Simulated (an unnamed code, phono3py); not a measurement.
# Te2Mo (P6_3/mmc): thermal conductivity with phono3py, part 2 of 2

Aim: with force constants in hand, see how mesh, solver, isotopes and boundaries change the conductivity of Te2Mo.

The unnamed code and phono3py 4.10.0; DFT PBE, scalar-relativistic, plane waves, PAW (the session's first sound run).

So far, κ at 300 K (W/m/K): step 3 (relaxation-time solution) 21.6; step 17 (solver RTA with coherences (SMM19)) 21.6; step 18 (delta function Gaussian, sigma 0.03 THz) 22.1; step 19 (delta function Gaussian, sigma 0.05 THz) 21.3; step 21 (without dipole term) 20.6.

## 22. A changed mass, third order supercell 4×4×1, supercell 4×4×1

Changing one mass at fixed force constants separates the effect of mass from that of bonding.

Input file phono3py.yaml:

```yaml
phono3py:
  version: "4.10.0"
  frequency_unit_conversion_factor: 15.633302
  symmetry_tolerance: 1.00000e-05

physical_unit:
  atomic_mass: "AMU"
  length: "angstrom"

space_group:
  type: "P6_3/mmc"
  number: 194
  Hall_symbol: "-P 6c 2c"

primitive_matrix:
- [  1.000000000000000,  0.000000000000000,  0.000000000000000 ]
- [  0.000000000000000,  1.000000000000000,  0.000000000000000 ]
- [  0.000000000000000,  0.000000000000000,  1.000000000000000 ]

supercell_matrix:
- [   4,   0,   0 ]
- [   0,   4,   0 ]
- [   0,   0,   1 ]

# [primitive_cell block left out]
unit_cell:
  lattice:
  - [     3.556648989901349,     0.000000000028868,     0.000000000000000 ] # a
  - [    -1.778324494975674,     3.080148377584398,     0.000000000000000 ] # b
  - [     0.000000000000000,     0.000000000000000,    15.341974661600000 ] # c
  points:
  - symbol: Te # 1
    coordinates: [  0.333333333333333,  0.666666666666667,  0.632146361100000 ]
    mass: 127.600000
    reduced_to: 1
  - symbol: Te # 2
    coordinates: [  0.666666666666667,  0.333333333333333,  0.132146361100000 ]
    mass: 127.600000
    reduced_to: 2
  - symbol: Te # 3
    coordinates: [  0.333333333333333,  0.666666666666667,  0.867853638900000 ]
    mass: 127.600000
    reduced_to: 3
  - symbol: Te # 4
    coordinates: [  0.666666666666667,  0.333333333333333,  0.367853638900000 ]
    mass: 127.600000
    reduced_to: 4
  - symbol: Mo # 5
    coordinates: [  0.333333333333333,  0.666666666666667,  0.250000000000000 ]
    mass: 95.950000
    reduced_to: 5
  - symbol: Mo # 6
    coordinates: [  0.666666666666667,  0.333333333333333,  0.750000000000000 ]
    mass: 95.950000
    reduced_to: 6

# [supercell block left out]
phonon_supercell_matrix:
- [   4,   0,   0 ]
- [   0,   4,   0 ]
- [   0,   0,   1 ]

# [phonon_primitive_cell block left out]
# [phonon_supercell block left out]
nac:
  born_effective_charge:
  - # 1 (Te)
    - [  1.593766781241080,  0.000000000000000,  0.000000000000000 ]
    - [  0.000000000000000,  1.593766781241080,  0.000000000000000 ]
    - [  0.000000000000000,  0.000000000000000,  0.495412157927283 ]
  - # 2 (Te)
    - [  1.593766781241080,  0.000000000000000,  0.000000000000000 ]
    - [  0.000000000000000,  1.593766781241080,  0.000000000000000 ]
    - [  0.000000000000000,  0.000000000000000,  0.495412157927283 ]
  - # 3 (Te)
    - [  1.593766781241080,  0.000000000000000,  0.000000000000000 ]
    - [  0.000000000000000,  1.593766781241080,  0.000000000000000 ]
    - [  0.000000000000000,  0.000000000000000,  0.495412157927283 ]
  - # 4 (Te)
    - [  1.593766781241080,  0.000000000000000,  0.000000000000000 ]
    - [  0.000000000000000,  1.593766781241080,  0.000000000000000 ]
    - [  0.000000000000000,  0.000000000000000,  0.495412157927283 ]
  - # 5 (Mo)
    - [ -3.187533562482160,  0.000000000000000,  0.000000000000000 ]
    - [  0.000000000000000, -3.187533562482161,  0.000000000000000 ]
    - [  0.000000000000000,  0.000000000000000, -0.990824315854567 ]
  - # 6 (Mo)
    - [ -3.187533562482161,  0.000000000000000,  0.000000000000000 ]
    - [  0.000000000000000, -3.187533562482160,  0.000000000000000 ]
    - [  0.000000000000000,  0.000000000000000, -0.990824315854567 ]
  dielectric_constant:
    - [ 18.296303309025134, -0.000000000000002,  0.000000000000000 ]
    - [ -0.000000000000002, 18.296303309025134,  0.000000000000000 ]
    - [  0.000000000000000,  0.000000000000000,  6.338478002222574 ]
  unit_conversion_factor: 14.399645
```

The run is started by

```
$ phono3py phono3py.yaml --mesh 17 17 3 --br --mass 127.600 127.600 127.600 127.600 191.900 191.900 --ts 100 300 600
```

Wall time 13 s (8 threads of Intel Xeon at 2.70GHz, shared host); peak memory 0.1 GiB.

Numbers from this step:

```
κ at 300 K            : 17.95 W/m/K
κ xx, yy, zz at 300 K : 26.6, 26.6, 0.6607 W/m/K
```

W/m/K. Kappa, by row:

| T (K) | xx | yy | zz | yz | xz | xy |
| --- | --- | --- | --- | --- | --- | --- |
| 100 | 90.88 | 90.88 | 2.022 | 0 | 0 | 0 |
| 300 | 26.6 | 26.6 | 0.6607 | 0 | 0 | 0 |
| 600 | 13.12 | 13.12 | 0.3297 | 0 | 0 | 0 |

Without isotope scattering in either run, κ at 300 K goes from 22.7 to 17.9 W/(m K).

## 23. Mass disorder, third order supercell 4×4×1, supercell 4×4×1

A typed mass variance takes the place of the natural one on the sites of one element, as a model of more or less disorder.

phono3py.yaml is that of step 22.

The run is started by

```
$ phono3py phono3py.yaml --mesh 17 17 3 --br --isotope --mv 0.0002839 0.0002839 0.0002839 0.0002839 0.1 0.1 --ts 100 150 200 300 400 500 600 800
```

Elapsed: 14 s, on 8 threads; peak memory 0.1 GiB; 99 s of CPU time.

Numbers from this step:

```yaml
kappa_at_300_k: 10.65 W/m/K
kappa_xx_yy_zz_at_300_k: 15.65, 15.65, 0.6606 W/m/K
```

W/m/K. Kappa, by row:

| T (K) | xx | yy | zz | yz | xz | xy |
| --- | --- | --- | --- | --- | --- | --- |
| 100 | 27.89 | 27.89 | 1.823 | 0 | 0 | 0 |
| 150 | 23.02 | 23.02 | 1.259 | 0 | 0 | 0 |
| 200 | 19.76 | 19.76 | 0.9651 | 0 | 0 | 0 |
| 300 | 15.65 | 15.65 | 0.6606 | 0 | 0 | 0 |
| 400 | 13.09 | 13.09 | 0.5035 | 0 | 0 | 0 |
| 500 | 11.31 | 11.31 | 0.4072 | 0 | 0 | 0 |
| 600 | 9.983 | 9.983 | 0.3422 | 0 | 0 | 0 |
| 800 | 8.129 | 8.129 | 0.2596 | 0 | 0 | 0 |

κ at 300 K goes from 21.6 in the base run to 10.7 W/(m K).

## 24. A faulty attempt, third order supercell 4×4×1, supercell 4×4×1

This input was changed on purpose, to see how the program answers.

phono3py.yaml is that of step 23.

The run is started by

```
$ phono3py phono3py.yaml --mesh 11 11 3 --br --ts 1
```

It took 4 s on 8 threads; peak memory 0.1 GiB.

The run finished. A setting was moved off its sound value on purpose, so it serves as a test and not as the result.

The fault put into the input: 1 K on a mesh that holds no mode populated at that temperature.

## 25. Outcome

- κ at 300 K, RTA, natural isotopes, mesh 17×17×3: 21.6 W/m/K
- κ at 300 K, RTA, pure, mesh 17×17×3: 22.7 W/m/K
- κ at 300 K, LBTE, mesh 17×17×3: 23.9 W/m/K
- κ at 300 K, with coherences, mesh 17×17×3: 21.6 W/m/K
- κ at 300 K, no dipole term, mesh 17×17×3: 20.6 W/m/K

**Reading.** On these constants κ of Te2Mo at 300 K is 21.6 W/(m K) in the base run, by relaxation time; smearing and coherences move that between 21.3 and 22.1. The full solution gives 23.9 W/(m K) (phono3py, mesh 17×17×3). On the same constants and mesh the unnamed code's figure, which includes its coherence part, and phono3py's, which doesn't, differ by up to 0.22 %; with phono3py's own coherence part added, which is defined differently, the largest difference is 0.14 %. The last step of the mesh series (23x23x5 to 29x29x7) moves κ at 300 K by +2.2 %, while the coarsest mesh gives 44 % of the densest value. Normal processes make 54 % of the three-phonon scattering at 300 K, weighting modes by their heat capacity. A boundary length of 0.1 µm leaves 39 % of κ at 300 K. A boundary length of 0.3 µm leaves 60 % of κ at 300 K. Scaling the mass of Mo by 2 at fixed force constants, a model exercise, multiplies the isotope-free κ by 0.791. A mass variance of 0.1 on the Mo sites leaves 49 % of the base value.

[Logs are printed without paths, hosts, clocks, repeated set-up lines and the standing remarks that a program may print on its own settings, such as how far it seeks lower states.]

[Hosts, paths, dates, database ids (printed as entryN), source tags and the programs' standing remarks are cut or masked in the printed files.]

[A step with changed settings may run another functional than the one named; its input shows which.]

[Pressures of single members of a volume series are the stress at the run's cutoff; with an incomplete basis they can lie off −dE/dV of the same runs, and they are not shown converged.]
